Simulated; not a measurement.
# Magnetic state of VClO from several starts

Wanted: the moments of VClO and the energy of each order that was tried.

Method: PBEsol with U = 3.2 eV on V d; plane-wave spin-polarised DFT, collinear, default PAW files, self-consistent single point.

Most raw output is cut from this account.

## Step 1: The starting structure

Symmetry: Pmmn, No. 59, orthorhombic system. Conventional cell: a = 3.300 Å, b = 3.780 Å, c = 7.910 Å, α = 90.00°, β = 90.00°, γ = 90.00°. Nearest to V lie 4 O at 1.97 to 2.08 Å and 2 Cl at 2.36 Å. Cl has 2 V at 2.36 Å nearest. Nearest to O lie 4 V at 1.97 to 2.08 Å. Farther neighbours and most contacts between anions are not listed.

## Step 2: Run 1 (ferro ++)

The first start has every moment pointing the same way.

input.yaml

```yaml
crystal:
  lattice:
    - [3.3, 0.0, 0.0]
    - [0.0, 3.78, 0.0]
    - [0.0, 0.0, 7.91]
  atoms:
    - { symbol: V, position: [0.0, 0.5, 0.1148], spin: 2.0 }
    - { symbol: V, position: [0.5, 0.0, 0.8852], spin: 2.0 }
    - { symbol: Cl, position: [0.5, 0.5, 0.3279] }
    - { symbol: Cl, position: [0.0, 0.0, 0.6721] }
    - { symbol: O, position: [0.5, 0.5, 0.9542] }
    - { symbol: O, position: [0.0, 0.0, 0.0458] }
magnetization:
  spin_polarized: true
kpoints:
  mp_grid: { grid: [8, 6, 4] }
hamiltonian:
  xc: pbesol
  hubbard:
    sites: [{ species: V, l: d, u_eff: 3.2 }]
    projectors: ortho-atomic
scf:
  occupations: { method: fermi_dirac, width: 0.02 }
checkpoint:
  write: ground.run
  compress: false
  write_wavefunctions: false
  write_every: 100000
output:
  write_density: true
  write_potential: true
  elf: true
  volumetric_format: npy
```

Run with:

```
dft run input.yaml --threads 4 --pin off --max-ram 8192MiB --backend cpu --events-out ev --progress --plain --runs-dir out
```

The job ended after 37 s (4 threads of Intel Xeon Platinum 8488C (Sapphire Rapids), shared host; peak memory 1.6 GiB).

Site moment by atom:

```
atom  site moment (μB)
  V1              1.53
  V2              1.53
 Cl3             -0.01
 Cl4             -0.01
  O5             -0.02
  O6             -0.02
```

The run ends ferromagnetic, with moments up to 1.53 μB.

Spin density in the ac plane at fractional y = 0.000, with atoms of V and Cl and O within 0.2 Å of it.

Ten even steps from '0' (0.0 e/Å³) to '9' (2.4 e/Å³), each cell a mean:
```
00000001331000000
00000014664100000
00000247997420000
00000013663100000
00000001331000000
00000000110000000
00000000000000000
00000000000000000
00000000000000000
00000000000000000
00000000000000000
00000000000000000
00000000000000000
00000000000000000
00000000000000000
00000000000000000
00000000000000000
00000000000000000
00000000000000000
00000000000000000
00000000000000000
00000000000000000
00000000000000000
00000000110000000
```
Columns run along a (3.3 Å), rows up along c (7.9 Å). Atoms in or near the plane, at fractional coordinates: V at (0.50, 0.89), Cl at (0.00, 0.67), O at (0.00, 0.05).

Valence density in the ac plane at fractional y = 0.000, with atoms of V and Cl and O within 0.2 Å of it. It is the smooth field of the valence electrons, not physical close to the nuclei.

Values in e/Å³, 24 rows by 14 columns, each cell a mean:
```
 2  1  1  1  1  1  3  3  3  1  1  1  1  1
 0  0  0  0  1  5  9 11  8  4  1  0  0  0
 0  0  0  1  2  7 13 16 12  6  2  0  0  0
 0  0  0  0  1  4  8 10  7  3  1  0  0  0
 1  1  1  0  1  1  2  3  2  1  1  0  1  1
 1  1  1  1  0  0  0  0  0  0  1  1  1  1
 1  2  2  1  1  0  0  0  0  0  1  1  2  2
 0  1  2  1  1  0  0  0  0  0  1  1  2  1
 1  1  2  1  1  0  0  0  0  0  1  1  2  1
 2  1  1  1  0  0  0  0  0  0  0  1  1  1
 1  1  0  0  0  0  0  0  0  0  0  0  0  1
 0  0  0  0  0  0  0  0  0  0  0  0  0  0
 0  0  0  0  0  0  0  0  0  0  0  0  0  0
 0  0  0  0  0  0  0  0  0  0  0  0  0  0
 0  0  0  0  0  0  0  0  0  0  0  0  0  0
 0  0  0  0  0  0  0  0  0  0  0  0  0  0
 0  0  0  0  0  0  0  0  0  0  0  0  0  0
 0  0  0  0  0  0  0  0  0  0  0  0  0  0
 0  0  0  0  0  0  0  0  0  0  0  0  0  0
 0  0  0  0  0  0  0  0  0  0  0  0  0  0
 1  1  1  0  0  0  0  0  0  0  0  0  1  1
 5  4  2  1  0  0  0  0  0  0  0  1  2  4
 7  6  3  1  0  0  0  0  0  0  1  1  4  6
 6  4  2  1  0  0  0  0  0  0  1  1  3  5
```
Columns run along a (3.3 Å), rows up along c (7.9 Å). Atoms in or near the plane, at fractional coordinates: V at (0.50, 0.89), Cl at (0.00, 0.67), O at (0.00, 0.05).

ELF in the ac plane at fractional y = 0.000, with atoms of V and Cl and O within 0.2 Å of it. It is the smooth field of the valence electrons, not physical close to the nuclei.

Ten even steps from '_' (0.00) to '@' (0.89), each cell a mean:
```
%%%%%%**--..::**%%%%**::..--**%%%%
++++--::..--**%%%%%%%%**--..::--++
......__::**%%%%####%%%%**::__....
----::....--**%%%%%%%%**--....::--
######++--..::++####++::..--++####
@@@@@@@@%%==::::----::::==%%@@@@@@
++**%%@@@@%%++::....::++%%@@@@%%**
::==##@@@@@@**--....--**@@@@@@##==
**##%%@@@@%%**::____::**%%@@@@%%##
@@@@@@@@@@##==..____..==##@@@@@@@@
@@@@@@%%##++::________::++##%%@@@@
%%####++--..____________..--++####
::::..________________________..::
__________________________________
__________________________________
__________________________________
__________________________________
__________________________________
::::..________________________..::
##**++==::________________::==++**
@@@@%%##++--..________..--++##%%@@
##%%%%@@##++::________::++##@@%%%%
--++%%@@%%++::........::++%%@@%%++
**##@@@@%%--..::----::..--%%@@@@##
```
Columns run along a (3.3 Å), rows up along c (7.9 Å). Atoms in or near the plane, at fractional coordinates: V at (0.50, 0.89), Cl at (0.00, 0.67), O at (0.00, 0.05).

## Step 3: Start 2: antiferro +−

Opposed moments come next; the k mesh has the same density, so that energies compare.

The shells start from the occupation matrices of the lowest run so far, in the hope that the orders share one orbital state.

input.yaml

```yaml
crystal:
  lattice:
    - [3.3, 0.0, 0.0]
    - [0.0, 3.78, 0.0]
    - [0.0, 0.0, 7.91]
  atoms:
    - { symbol: V, position: [0.0, 0.5, 0.1148], spin: 2.0 }
    - { symbol: V, position: [0.5, 0.0, 0.8852], spin: -2.0 }
    - { symbol: Cl, position: [0.5, 0.5, 0.3279] }
    - { symbol: Cl, position: [0.0, 0.0, 0.6721] }
    - { symbol: O, position: [0.5, 0.5, 0.9542] }
    - { symbol: O, position: [0.0, 0.0, 0.0458] }
magnetization:
  spin_polarized: true
kpoints:
  mp_grid: { grid: [8, 6, 4] }
hamiltonian:
  xc: pbesol
  hubbard:
    occupation_matrices:
      a0_more:
        matrix:
          - [0.9196, 0.0, 0.0, -0.2139, 0.0]
          - [0.0, 0.2744, 0.0, 0.0, 0.0]
          - [0.0, 0.0, 0.1421, 0.0, 0.0]
          - [-0.2139, 0.0, 0.0, 0.3353, 0.0]
          - [0.0, 0.0, 0.0, 0.0, 0.9916]
      a0_less:
        matrix:
          - [0.0923, 0.0, 0.0, 0.0576, 0.0]
          - [0.0, 0.2063, 0.0, 0.0, 0.0]
          - [0.0, 0.0, 0.1028, 0.0, 0.0]
          - [0.0576, 0.0, 0.0, 0.1871, 0.0]
          - [0.0, 0.0, 0.0, 0.0, 0.0725]
      a1_more:
        matrix:
          - [0.9196, 0.0, 0.0, -0.2139, 0.0]
          - [0.0, 0.2744, 0.0, 0.0, 0.0]
          - [0.0, 0.0, 0.1421, 0.0, 0.0]
          - [-0.2139, 0.0, 0.0, 0.3353, 0.0]
          - [0.0, 0.0, 0.0, 0.0, 0.9916]
      a1_less:
        matrix:
          - [0.0923, 0.0, 0.0, 0.0576, 0.0]
          - [0.0, 0.2063, 0.0, 0.0, 0.0]
          - [0.0, 0.0, 0.1028, 0.0, 0.0]
          - [0.0576, 0.0, 0.0, 0.1871, 0.0]
          - [0.0, 0.0, 0.0, 0.0, 0.0725]
    sites:
      - { site: 0, l: d, u_eff: 3.2, starting_ns: [{ spin: up, occupation_matrix: a0_more }, { spin: down, occupation_matrix: a0_less }] }
      - { site: 1, l: d, u_eff: 3.2, starting_ns: [{ spin: up, occupation_matrix: a1_less }, { spin: down, occupation_matrix: a1_more }] }
    projectors: ortho-atomic
scf:
  occupations: { method: fermi_dirac, width: 0.02 }
  lower_state_search: "off"
checkpoint:
  write: ground.run
  compress: false
  write_wavefunctions: false
  write_every: 100000
```

Wall time 10 s (4 threads); peak memory 0.73 GiB; 40 s of CPU time.

Site moment by atom:

```
atom  site moment (μB)
  V1              1.51
  V2             -1.51
 Cl3             -0.01
 Cl4              0.01
  O5              0.01
  O6             -0.01
```

The run ends antiferromagnetic, with moments up to 1.51 μB, 4.68 meV an atom above the first run in free energy.

## Step 4: Start 3: antiferro q=(1/2,1/2,0) +−+−

Wavevectors q are in fractions of the reciprocal vectors of the first cell as typed.

The shells start from the occupation matrices of the lowest run so far, in the hope that the orders share one orbital state.

The cell is doubled to 12 atoms to hold this order.

Changes to input.yaml since step 3:

```diff
@@ -2,12 +2,18 @@
   lattice:
-    - [3.3, 0.0, 0.0]
-    - [0.0, 3.78, 0.0]
+    - [6.6, 0.0, 0.0]
+    - [3.3, 3.78, 0.0]
     - [0.0, 0.0, 7.91]
   atoms:
-    - { symbol: V, position: [0.0, 0.5, 0.1148], spin: 2.0 }
-    - { symbol: V, position: [0.5, 0.0, 0.8852], spin: -2.0 }
+    - { symbol: V, position: [0.75, 0.5, 0.1148], spin: 2.0 }
+    - { symbol: V, position: [0.25, 0.5, 0.1148], spin: -2.0 }
+    - { symbol: V, position: [0.25, 0.0, 0.8852], spin: 2.0 }
+    - { symbol: V, position: [0.75, 0.0, 0.8852], spin: -2.0 }
+    - { symbol: Cl, position: [0.0, 0.5, 0.3279] }
     - { symbol: Cl, position: [0.5, 0.5, 0.3279] }
     - { symbol: Cl, position: [0.0, 0.0, 0.6721] }
+    - { symbol: Cl, position: [0.5, 0.0, 0.6721] }
+    - { symbol: O, position: [0.0, 0.5, 0.9542] }
     - { symbol: O, position: [0.5, 0.5, 0.9542] }
     - { symbol: O, position: [0.0, 0.0, 0.0458] }
+    - { symbol: O, position: [0.5, 0.0, 0.0458] }
 magnetization:
@@ -15,3 +21,3 @@
 kpoints:
-  mp_grid: { grid: [8, 6, 4] }
+  mp_grid: { grid: [5, 6, 3] }
 hamiltonian:
@@ -50,3 +56,5 @@
       - { site: 0, l: d, u_eff: 3.2, starting_ns: [{ spin: up, occupation_matrix: a0_more }, { spin: down, occupation_matrix: a0_less }] }
-      - { site: 1, l: d, u_eff: 3.2, starting_ns: [{ spin: up, occupation_matrix: a1_less }, { spin: down, occupation_matrix: a1_more }] }
+      - { site: 1, l: d, u_eff: 3.2, starting_ns: [{ spin: up, occupation_matrix: a0_less }, { spin: down, occupation_matrix: a0_more }] }
+      - { site: 2, l: d, u_eff: 3.2, starting_ns: [{ spin: up, occupation_matrix: a1_more }, { spin: down, occupation_matrix: a1_less }] }
+      - { site: 3, l: d, u_eff: 3.2, starting_ns: [{ spin: up, occupation_matrix: a1_less }, { spin: down, occupation_matrix: a1_more }] }
     projectors: ortho-atomic
```

Wall time 14 s (4 threads); peak memory 1.3 GiB.

Site moment by atom:

```
atom  site moment (μB)
  V1              1.51
  V2             -1.51
  V3              1.51
  V4             -1.51
 Cl5              0.00
 Cl6              0.00
 Cl7              0.00
 Cl8              0.00
  O9              0.00
 O10              0.00
 O11              0.00
 O12              0.00
```

The run ends antiferromagnetic, with moments up to 1.51 μB, 3.71 meV an atom below the first run in free energy.

## Step 5: Order 4, typed as antiferro q=(1/2,0,0) +−+−

The density is converged from the given moments; the state reached depends on that start.

To compare like with like, the orbital state of the lowest run so far is carried over.

The cell is doubled to 12 atoms to hold this order.

This run holds the same structure in another cell (b 5.018 → 3.780 Å, γ 48.9 → 90.0°).

input.yaml

```yaml
crystal:
  lattice:
    - [6.6, 0.0, 0.0]
    - [0.0, 3.78, 0.0]
    - [0.0, 0.0, 7.91]
  atoms:
    - { symbol: V, position: [0.0, 0.5, 0.1148], spin: 2.0 }
    - { symbol: V, position: [0.5, 0.5, 0.1148], spin: -2.0 }
    - { symbol: V, position: [0.25, 0.0, 0.8852], spin: 2.0 }
    - { symbol: V, position: [0.75, 0.0, 0.8852], spin: -2.0 }
    - { symbol: Cl, position: [0.25, 0.5, 0.3279] }
    - { symbol: Cl, position: [0.75, 0.5, 0.3279] }
    - { symbol: Cl, position: [0.0, 0.0, 0.6721] }
    - { symbol: Cl, position: [0.5, 0.0, 0.6721] }
    - { symbol: O, position: [0.25, 0.5, 0.9542] }
    - { symbol: O, position: [0.75, 0.5, 0.9542] }
    - { symbol: O, position: [0.0, 0.0, 0.0458] }
    - { symbol: O, position: [0.5, 0.0, 0.0458] }
magnetization:
  spin_polarized: true
kpoints:
  mp_grid: { grid: [4, 6, 4] }
hamiltonian:
  xc: pbesol
  hubbard:
    occupation_matrices:
      a0_more:
        matrix:
          - [0.9224, 0.0, 0.0, -0.2079, -0.0002]
          - [0.0, 0.2692, -0.0008, 0.0, 0.0]
          - [0.0, -0.0008, 0.141, 0.0, 0.0]
          - [-0.2079, 0.0, 0.0, 0.3271, 0.0003]
          - [-0.0002, 0.0, 0.0, 0.0003, 0.9909]
      a0_less:
        matrix:
          - [0.0961, 0.0, 0.0, 0.0615, -0.0001]
          - [0.0, 0.2107, -0.0003, 0.0, 0.0]
          - [0.0, -0.0003, 0.103, 0.0, 0.0]
          - [0.0615, 0.0, 0.0, 0.1871, -0.0004]
          - [-0.0001, 0.0, 0.0, -0.0004, 0.0774]
      a1_more:
        matrix:
          - [0.9224, 0.0, 0.0, -0.2079, -0.0002]
          - [0.0, 0.2692, -0.0008, 0.0, 0.0]
          - [0.0, -0.0008, 0.141, 0.0, 0.0]
          - [-0.2079, 0.0, 0.0, 0.3271, 0.0003]
          - [-0.0002, 0.0, 0.0, 0.0003, 0.9909]
      a1_less:
        matrix:
          - [0.0961, 0.0, 0.0, 0.0615, -0.0001]
          - [0.0, 0.2107, -0.0003, 0.0, 0.0]
          - [0.0, -0.0003, 0.103, 0.0, 0.0]
          - [0.0615, 0.0, 0.0, 0.1871, -0.0004]
          - [-0.0001, 0.0, 0.0, -0.0004, 0.0774]
    sites:
      - { site: 0, l: d, u_eff: 3.2, starting_ns: [{ spin: up, occupation_matrix: a0_more }, { spin: down, occupation_matrix: a0_less }] }
      - { site: 1, l: d, u_eff: 3.2, starting_ns: [{ spin: up, occupation_matrix: a0_less }, { spin: down, occupation_matrix: a0_more }] }
      - { site: 2, l: d, u_eff: 3.2, starting_ns: [{ spin: up, occupation_matrix: a1_more }, { spin: down, occupation_matrix: a1_less }] }
      - { site: 3, l: d, u_eff: 3.2, starting_ns: [{ spin: up, occupation_matrix: a1_less }, { spin: down, occupation_matrix: a1_more }] }
    projectors: ortho-atomic
scf:
  occupations: { method: fermi_dirac, width: 0.02 }
  lower_state_search: "off"
checkpoint:
  write: ground.run
  compress: false
  write_wavefunctions: false
  write_every: 100000
```

It took 33 s on 4 threads; peak memory 1.6 GiB.

The run ends antiferromagnetic, with moments up to 1.51 μB, 0.417 meV an atom above the first run in free energy.

[end of part 1 of 2]

[Logs and program files are shortened in this print: banners, set-up blocks, solver, clock and traceback lines can be left out without a mark of their own.]

[Logs are printed without paths, hosts, clocks, repeated set-up lines and the standing remarks that a program may print on its own settings, such as how far it seeks lower states.]

[Hosts, paths, dates, database ids (printed as entryN), source tags and the programs' standing remarks are cut or masked in the printed files.]

[Where a cell is said to come from a database of computed structures, the database is the Materials Project.]
